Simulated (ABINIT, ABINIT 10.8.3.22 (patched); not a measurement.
**KI (Pm-3m): changed settings of a GW run in ABINIT**

Aim: change inputs of a GW run on KI (Pm-3m) and see what moves.

Main program and level: ABINIT 10.8.3.22 (patched build); LDA and many-body steps on it, plane waves.

### Step 1. Starting point

The structure is cubic, space group Pm-3m (No. 221). Conventional cell: a = 4.291 Å, b = 4.291 Å, c = 4.291 Å, α = 90.00°, β = 90.00°, γ = 90.00°. Nearest to K lie 8 I at 3.72 Å. Nearest to I lie 8 K at 3.72 Å. Farther neighbours and most contacts between anions are not listed.

The cell and positions are those that the Materials Project relaxed with its own functionals (PBE, PBE+U or r2SCAN), kept fixed. This is not the form that KI usually takes at ambient conditions. Spin-orbit coupling is left out unless a step names it.

### Step 2. Screening, 2×2×2 mesh, 34 bands, screening to 87.1 eV

This step: ABINIT 10.8.3.22 (patched build); RPA screening on LDA, plane waves, norm-conserving pseudopotentials.

The RPA dielectric matrix is built and inverted for each q.

run.abi

```
acell 3*1.0 Angstrom
rprim 
  4.291196660000 0.000000000000 0.000000000000
  0.000000000000 4.291196660000 0.000000000000
  0.000000000000 0.000000000000 4.291196660000
ntypat 2
znucl 19 53
natom 2
typat 1 2
xred 
  0.000000000000 0.000000000000 0.000000000000
  0.500000000000 0.500000000000 0.500000000000
pp_dirpath "pseudos"
pseudos "K.upf, I.upf"
ecut 32
ngkpt 2 2 2
nshiftk 1
shiftk 0 0 0
kptopt 1
chksymbreak 0
istwfk *1
occopt 1
irdwfk 1
optdriver 3
nband 34
ecuteps 3.2
inclvkb 2
awtr 1
symchi 1
indata_prefix "in"
outdata_prefix "out"
tmpdata_prefix "tmp"
```

Launch:

```console
abinit run.abi > log
```

Log:

```text
.Version 10.8.3.22 of ABINIT. v10.8.2 released Aug 2026.

 Symmetries : space group Pm -3 m (#221); Bravais cP (primitive cubic)
[... echo of the input left out ...]
== DATASET  1 ==================================================================
-   mpi_nproc: 1, omp_nthreads: -1 (-1 if OMP is not activated)

--- !DatasetInfo
iteration_state: {dtset: 1, }
dimensions: {natom: 2, nkpt: 4, mband: 34, nsppol: 1, nspinor: 1, nspden: 1, mpw: 4636, }
cutoff_energies: {ecut:  32.0, pawecutdg:  -1.0, }
electrons: {nelect:   1.60000000E+01, charge:   0.00000000E+00, occopt:   1.00000000E+00, tsmear:   1.00000000E-02, }

 SCREENING: Calculation of the susceptibility and dielectric matrices

 Based on a program developped by R.W. Godby, V. Olevano, G. Onida, and L. Reining.
 Incorporated in ABINIT by V. Olevano, G.-M. Rignanese, and M. Torrent.
.Using double precision arithmetic ; gwpc =  8

[... cell and pseudopotentials left out ...]
--------------------------------------------------------------------------------

 ==== K-mesh for the wavefunctions ====
 Number of points in the irreducible wedge :     4
[... list of points left out ...]
 Together with 48 symmetry operations and time-reversal symmetry
 yields     8 points in the full Brillouin Zone.

 ==== Q-mesh for the screening function ====
 Number of points in the irreducible wedge :     4
[... list of points left out ...]
 Together with 48 symmetry operations and time-reversal symmetry
 yields     8 points in the full Brillouin Zone.

 setmesh: FFT mesh size selected  =    27x   27x   27
          total number of points  =        19683

 vcoul_init : cutoff-mode = AUXILIARY_FUNCTION
 q-points for optical limit:   1
     1)      0.000010    0.000020    0.000030

- screening: taking advantage of time-reversal symmetry
- Maximum band index for partially occupied states nbvw = 8
- Remaining bands to be divided among processors   nbcw = 26
- Number of bands treated by each node ~26

 Number of electrons calculated from density =   16.0000; Expected =   16.0000
 average of density, n =  0.030005
 r_s =    1.9964
 omega_plasma =   16.7090 [eV]

 calculating chi0 at frequencies [eV] :
  1    0.000000E+00    0.000000E+00
  2    0.000000E+00    1.670897E+01

--------------------------------------------------------------------------------
  q-point number  1        q = ( 0.000000, 0.000000, 0.000000) [r.l.u.]
--------------------------------------------------------------------------------
[... chi0 elements left out ...]
 For q-point:  0.000010 0.000020 0.000030
  dielectric constant =   4.5282
  dielectric constant without local fields =   5.4631

  Average fulfillment of the sum rule on Im[epsilon] for q-point    1 :     49.50  [%]
[... wings left out ...]
  q-point number  2        q = ( 0.500000, 0.000000, 0.000000) [r.l.u.]
--------------------------------------------------------------------------------
[... chi0 elements left out ...]
  Average fulfillment of the sum rule on Im[epsilon] for q-point    2 :     65.87  [%]

 [... 2 further q-points ...]
```

Wall time 3.5 s (1 MPI rank of Arm Neoverse V2, shared host); peak memory 0.13 GiB.

Numbers from this step:

```yaml
eps_infinity_with_local_fields_on_this_mesh_along_the_program_s_q_direction: 4.528
the_same_without_local_fields: 5.463
plasma_frequency: 16.71 eV
plane_waves_in_the_screening_matrix: 147
```

Local fields lower ε∞ by 17 %. On a Γ-centred mesh this coarse the value itself is usually too large, while a short band sum pulls it down.

### Step 3. Base

The self-energy is evaluated for the states that the input lists, and the levels follow from it, in one-shot runs by the linearised quasiparticle equation.

This step: G0W0 on LDA, plane waves, norm-conserving pseudopotentials.

run.abi, as its differences from that of step 2:

```diff
@@ -23,8 +23,17 @@
 irdwfk 1
-optdriver 3
+optdriver 4
 nband 34
+gwcalctyp 0
+ecutsigx 32
+symsigma 1
+nkptgw 2
+kptgw 
+  0.5000000000 0.5000000000 0.0000000000
+  0.0000000000 0.0000000000 0.0000000000
+bdgw 
+  6 10
+  6 11
 ecuteps 3.2
-inclvkb 2
-awtr 1
-symchi 1
+irdscr 1
+ppmodel 1
 indata_prefix "in"
```

Launch:

```console
abinit run.abi > log
```

Log:

```text
.Version 10.8.3.22 of ABINIT. v10.8.2 released Aug 2026.

 Symmetries : space group Pm -3 m (#221); Bravais cP (primitive cubic)
[... echo of the input left out ...]
== DATASET  1 ==================================================================
-   mpi_nproc: 1, omp_nthreads: -1 (-1 if OMP is not activated)

--- !DatasetInfo
iteration_state: {dtset: 1, }
dimensions: {natom: 2, nkpt: 4, mband: 34, nsppol: 1, nspinor: 1, nspden: 1, mpw: 4636, }
cutoff_energies: {ecut:  32.0, pawecutdg:  -1.0, }
electrons: {nelect:   1.60000000E+01, charge:   0.00000000E+00, occopt:   1.00000000E+00, tsmear:   1.00000000E-02, }

 SIGMA: Calculation of the GW corrections

 Based on a program developped by R.W. Godby, V. Olevano, G. Onida, and L. Reining.
 Incorporated in ABINIT by V. Olevano, G.-M. Rignanese, and M. Torrent.
.Using double precision arithmetic ; gwpc =  8

[... cell and pseudopotentials left out ...]
--------------------------------------------------------------------------------

 ==== K-mesh for the wavefunctions ====
 Number of points in the irreducible wedge :     4
[... list of points left out ...]
 Together with 48 symmetry operations and time-reversal symmetry
 yields     8 points in the full Brillouin Zone.

 ==== Q-mesh for screening function ====
 Number of points in the irreducible wedge :     4
[... list of points left out ...]
 Together with 48 symmetry operations and time-reversal symmetry
 yields     8 points in the full Brillouin Zone.

 vcoul_init : cutoff-mode = AUXILIARY_FUNCTION
 q-points for optical limit:   1
     1)      0.000010    0.000020    0.000030
 setmesh: FFT mesh size selected  =    45x   45x   45
          total number of points  =        91125

 Number of electrons calculated from density =   16.0000; Expected =   16.0000
 average of density, n =  0.030005
 r_s =    1.9964
 omega_plasma =   16.7090 [eV]

 === KS Band Gaps ===
  >>>> For spin  1
   Minimum direct gap =   3.3522 [eV], located at k-point      :   0.0000  0.0000  0.0000
   Fundamental gap    =   2.9838 [eV], Top of valence bands at :   0.5000  0.5000  0.0000
                                       Bottom of conduction at :   0.0000  0.0000  0.0000
 SIGMA fundamental parameters:
 PLASMON POLE MODEL  1
 number of plane-waves for SigmaX                 4625
 number of plane-waves for SigmaC and W            147
 number of plane-waves for wavefunctions          4625
 number of bands                                    34
 number of independent spin polarizations            1
 number of spinorial components                      1
 number of k-points in IBZ                           4
 number of q-points in IBZ                           4
 number of symmetry operations                      48
 number of k-points in BZ                            8
 number of q-points in BZ                            8
 number of frequencies for dSigma/dE                 9
 frequency step for dSigma/dE [eV]                0.25
 number of omega for Sigma on real axis              0
 max omega for Sigma on real axis  [eV]           0.00
 zcut for avoiding poles [eV]                     0.10

 EPSILON^-1 parameters (SCR file):
 dimension of the eps^-1 matrix on file            147
 dimension of the eps^-1 matrix used               147
 number of plane-waves for wavefunctions          4625
 number of bands                                    34
 number of q-points in IBZ                           4
 number of frequencies                               2
 number of real frequencies                          1
 number of imag frequencies                          1

 matrix elements of self-energy operator (all in [eV])

 Perturbative Calculation

--- !SelfEnergy_ee
iteration_state: {dtset: 1, }
kpoint     : [   0.500,    0.500,    0.000, ]
spin       : 1
KS_gap     :    3.663
QP_gap     :    5.466
Delta_QP_KS:    1.803
data: !SigmaeeData |
     Band     E0 <VxcDFT>   SigX SigC(E0)      Z dSigC/dE  Sig(E)    E-E0       E
        6  -0.429 -10.326 -13.514   2.258   0.803  -0.245 -11.073  -0.747  -1.175
        7  -0.429 -10.326 -13.514   2.258   0.803  -0.245 -11.073  -0.747  -1.175
        8   1.313 -11.349 -14.380   2.367   0.810  -0.235 -11.887  -0.538   0.775
        9   4.976  -7.412  -3.047  -2.853   0.837  -0.195  -6.147   1.265   6.241
       10   6.804  -8.569  -3.617  -2.841   0.836  -0.196  -6.803   1.765   8.569

--- !SelfEnergy_ee
iteration_state: {dtset: 1, }
kpoint     : [   0.000,    0.000,    0.000, ]
spin       : 1
KS_gap     :    3.352
QP_gap     :    5.231
Delta_QP_KS:    1.879
data: !SigmaeeData |
     Band     E0 <VxcDFT>   SigX SigC(E0)      Z dSigC/dE  Sig(E)    E-E0       E
        6   0.944 -11.106 -14.169   2.332   0.809  -0.236 -11.698  -0.592   0.353
        7   0.944 -11.106 -14.169   2.332   0.809  -0.236 -11.698  -0.592   0.353
        8   0.944 -11.106 -14.169   2.332   0.809  -0.236 -11.698  -0.592   0.353
        9   4.297  -7.545  -3.043  -2.965   0.838  -0.194  -6.258   1.288   5.584
       10   5.876  -7.801  -3.166  -2.828   0.836  -0.196  -6.290   1.511   7.386
       11   5.876  -7.801  -3.166  -2.828   0.836  -0.196  -6.290   1.511   7.386

== END DATASET(S) ==============================================================
================================================================================

 -outvars: echo values of variables after computation  --------
           etotal      0.0000000000E+00
            nband          34
             nkpt           4
          spgroup         221
 [... the other variables as echoed above ...]

 Calculation completed.
```

Wall time 3.9 s (1 MPI rank); peak memory 0.17 GiB.

Numbers from this step:

```yaml
g0w0_gap_on_the_points_computed: 4.809 eV
starting_gap_on_the_mesh: 2.984 eV
k_of_the_valence_top: 0.5, 0.5, 0
k_of_the_conduction_bottom: 0, 0, 0
z_at_the_valence_top: 0.81
z_at_the_conduction_bottom: 0.838
least_direct_g0w0_gap_on_the_computed_points: 5.231 eV
```

The gap on the mesh goes from 2.98 eV to 4.81 eV, a correction of +1.83 eV.

### Step 4. Scissors in G

run.abi, as its differences from that of step 3:

```diff
@@ -38,2 +38,3 @@
 ppmodel 1
+mbpt_sciss 1.0 eV
 indata_prefix "in"
```

Launch:

```console
abinit run.abi > log
```

Log:

```text
.Version 10.8.3.22 of ABINIT. v10.8.2 released Aug 2026.

 Symmetries : space group Pm -3 m (#221); Bravais cP (primitive cubic)
[... echo of the input left out ...]
== DATASET  1 ==================================================================
-   mpi_nproc: 1, omp_nthreads: -1 (-1 if OMP is not activated)

--- !DatasetInfo
iteration_state: {dtset: 1, }
dimensions: {natom: 2, nkpt: 4, mband: 34, nsppol: 1, nspinor: 1, nspden: 1, mpw: 4636, }
cutoff_energies: {ecut:  32.0, pawecutdg:  -1.0, }
electrons: {nelect:   1.60000000E+01, charge:   0.00000000E+00, occopt:   1.00000000E+00, tsmear:   1.00000000E-02, }

 SIGMA: Calculation of the GW corrections

 Based on a program developped by R.W. Godby, V. Olevano, G. Onida, and L. Reining.
 Incorporated in ABINIT by V. Olevano, G.-M. Rignanese, and M. Torrent.
.Using double precision arithmetic ; gwpc =  8

[... cell and pseudopotentials left out ...]
--------------------------------------------------------------------------------

 ==== K-mesh for the wavefunctions ====
 Number of points in the irreducible wedge :     4
[... list of points left out ...]
 Together with 48 symmetry operations and time-reversal symmetry
 yields     8 points in the full Brillouin Zone.

 ==== Q-mesh for screening function ====
 Number of points in the irreducible wedge :     4
[... list of points left out ...]
 Together with 48 symmetry operations and time-reversal symmetry
 yields     8 points in the full Brillouin Zone.

 vcoul_init : cutoff-mode = AUXILIARY_FUNCTION
 q-points for optical limit:   1
     1)      0.000010    0.000020    0.000030
 setmesh: FFT mesh size selected  =    45x   45x   45
          total number of points  =        91125

 Number of electrons calculated from density =   16.0000; Expected =   16.0000
[...]
max omega for Sigma on real axis  [eV]           0.00
 zcut for avoiding poles [eV]                     0.10
 scissor energy [eV]                              1.00

 EPSILON^-1 parameters (SCR file):
 dimension of the eps^-1 matrix on file            147
 dimension of the eps^-1 matrix used               147
 number of plane-waves for wavefunctions          4625
 number of bands                                    34
 number of q-points in IBZ                           4
 number of frequencies                               2
 number of real frequencies                          1
 number of imag frequencies                          1

 matrix elements of self-energy operator (all in [eV])

 Perturbative Calculation

--- !SelfEnergy_ee
iteration_state: {dtset: 1, }
kpoint     : [   0.500,    0.500,    0.000, ]
spin       : 1
KS_gap     :    3.663
QP_gap     :    5.590
Delta_QP_KS:    1.927
data: !SigmaeeData |
     Band     E0 <VxcDFT>   SigX SigC(E0)      Z dSigC/dE  Sig(E)    E-E0       E
        6  -0.429 -10.326 -13.514   2.296   0.805  -0.242 -11.044  -0.718  -1.147
        7  -0.429 -10.326 -13.514   2.296   0.805  -0.242 -11.044  -0.718  -1.147
        8   1.313 -11.349 -14.380   2.401   0.811  -0.232 -11.860  -0.511   0.802
[...]
--- !SelfEnergy_ee
iteration_state: {dtset: 1, }
kpoint     : [   0.000,    0.000,    0.000, ]
spin       : 1
KS_gap     :    3.352
QP_gap     :    5.356
Delta_QP_KS:    2.003
data: !SigmaeeData |
     Band     E0 <VxcDFT>   SigX SigC(E0)      Z dSigC/dE  Sig(E)    E-E0       E
[...]
10   5.876  -7.801  -3.166  -2.843   0.837  -0.195  -6.138   1.663   7.539
       11   5.876  -7.801  -3.166  -2.843   0.837  -0.195  -6.138   1.663   7.539

== END DATASET(S) ==============================================================
================================================================================

 -outvars: echo values of variables after computation  --------
           etotal      0.0000000000E+00
            nband          34
             nkpt           4
          spgroup         221
 [... the other variables as echoed above ...]

 Calculation completed.
```

Run time: 3.9 s. Hardware: 1 MPI rank; peak memory 0.17 GiB.

This step gave:

| Item | Value |
| --- | --- |
| G0W0 gap on the points computed | 4.934 eV |
| starting gap on the mesh | 2.984 eV |
| k of the valence top | 0.5, 0.5, 0 |
| k of the conduction bottom | 0, 0, 0 |
| Z at the valence top | 0.811 |
| Z at the conduction bottom | 0.838 |
| least direct G0W0 gap on the computed points | 5.356 eV |

### Step 5. Fewer bands in the self-energy

run.abi, as its differences from that of step 4:

```diff
@@ -24,3 +24,3 @@
 optdriver 4
-nband 34
+nband 14
 gwcalctyp 0
@@ -38,3 +38,2 @@
 ppmodel 1
-mbpt_sciss 1.0 eV
 indata_prefix "in"
```

Launch:

```console
abinit run.abi > log
```

Log:

```text
.Version 10.8.3.22 of ABINIT. v10.8.2 released Aug 2026.

 Symmetries : space group Pm -3 m (#221); Bravais cP (primitive cubic)
[... echo of the input left out ...]
== DATASET  1 ==================================================================
-   mpi_nproc: 1, omp_nthreads: -1 (-1 if OMP is not activated)

--- !DatasetInfo
iteration_state: {dtset: 1, }
dimensions: {natom: 2, nkpt: 4, mband: 14, nsppol: 1, nspinor: 1, nspden: 1, mpw: 4636, }
cutoff_energies: {ecut:  32.0, pawecutdg:  -1.0, }
electrons: {nelect:   1.60000000E+01, charge:   0.00000000E+00, occopt:   1.00000000E+00, tsmear:   1.00000000E-02, }

 SIGMA: Calculation of the GW corrections

 Based on a program developped by R.W. Godby, V. Olevano, G. Onida, and L. Reining.
 Incorporated in ABINIT by V. Olevano, G.-M. Rignanese, and M. Torrent.
.Using double precision arithmetic ; gwpc =  8

[... cell and pseudopotentials left out ...]
--------------------------------------------------------------------------------

 ==== K-mesh for the wavefunctions ====
 Number of points in the irreducible wedge :     4
[... list of points left out ...]
 Together with 48 symmetry operations and time-reversal symmetry
 yields     8 points in the full Brillouin Zone.

 ==== Q-mesh for screening function ====
 Number of points in the irreducible wedge :     4
[... list of points left out ...]
 Together with 48 symmetry operations and time-reversal symmetry
 yields     8 points in the full Brillouin Zone.

 vcoul_init : cutoff-mode = AUXILIARY_FUNCTION
 q-points for optical limit:   1
     1)      0.000010    0.000020    0.000030
 setmesh: FFT mesh size selected  =    45x   45x   45
          total number of points  =        91125

 Number of electrons calculated from density =   16.0000; Expected =   16.0000
[...]
number of omega for Sigma on real axis              0
 max omega for Sigma on real axis  [eV]           0.00
 zcut for avoiding poles [eV]                     0.10

 EPSILON^-1 parameters (SCR file):
 dimension of the eps^-1 matrix on file            147
 dimension of the eps^-1 matrix used               147
 number of plane-waves for wavefunctions          4625
 number of bands                                    34
 number of q-points in IBZ                           4
 number of frequencies                               2
 number of real frequencies                          1
 number of imag frequencies                          1

 matrix elements of self-energy operator (all in [eV])

 Perturbative Calculation

--- !SelfEnergy_ee
iteration_state: {dtset: 1, }
kpoint     : [   0.500,    0.500,    0.000, ]
spin       : 1
KS_gap     :    3.663
QP_gap     :    5.457
Delta_QP_KS:    1.795
data: !SigmaeeData |
     Band     E0 <VxcDFT>   SigX SigC(E0)      Z dSigC/dE  Sig(E)    E-E0       E
        6  -0.429 -10.326 -13.514   2.950   0.816  -0.226 -10.520  -0.194  -0.622
        7  -0.429 -10.326 -13.514   2.950   0.816  -0.226 -10.520  -0.194  -0.622
        8   1.313 -11.349 -14.380   3.219   0.826  -0.210 -11.193   0.155   1.468
[...]
--- !SelfEnergy_ee
iteration_state: {dtset: 1, }
kpoint     : [   0.000,    0.000,    0.000, ]
spin       : 1
KS_gap     :    3.352
QP_gap     :    5.006
Delta_QP_KS:    1.654
data: !SigmaeeData |
     Band     E0 <VxcDFT>   SigX SigC(E0)      Z dSigC/dE  Sig(E)    E-E0       E
[...]
10   5.876  -7.801  -3.166  -2.038   0.858  -0.166  -5.574   2.227   8.103
       11   5.876  -7.801  -3.166  -2.038   0.858  -0.166  -5.574   2.227   8.103

== END DATASET(S) ==============================================================
================================================================================

 -outvars: echo values of variables after computation  --------
           etotal      0.0000000000E+00
            nband          14
             nkpt           4
          spgroup         221
 [... the other variables as echoed above ...]

 Calculation completed.
```

Wall time 2.9 s (1 MPI rank); peak memory 0.17 GiB.

This step gave:

* G0W0 gap on the points computed: 4.578 eV
* starting gap on the mesh: 2.984 eV
* k of the valence top: 0.5, 0.5, 0
* k of the conduction bottom: 0, 0, 0
* Z at the valence top: 0.826
* Z at the conduction bottom: 0.851
* least direct G0W0 gap on the computed points: 5.006 eV

(Part 1 of 2 ends here.)

[Paths, hosts, dates, memory and timing lines, banners, echoed tables and standing remarks are left out of the program output.]

[Logs are printed without paths, hosts, clocks, repeated set-up lines and the standing remarks that a program may print on its own settings, such as how far it seeks lower states.]

[Runs of the session that timed out or met a known fault of the program may be left out.]

[Hosts, paths, dates, database ids (printed as entryN), source tags and the programs' standing remarks are cut or masked in the printed files.]

[G0W0 gaps are taken among the corrected bands and points alone; a level outside them can change the order at an edge.]

[Where the unnamed code stands beside ABINIT at settings called matched, ABINIT's density can come from a denser mesh and the files from another edition; pairs whose starting gaps differed by over 0.03 eV were left out, so agreement reads better than it is.]
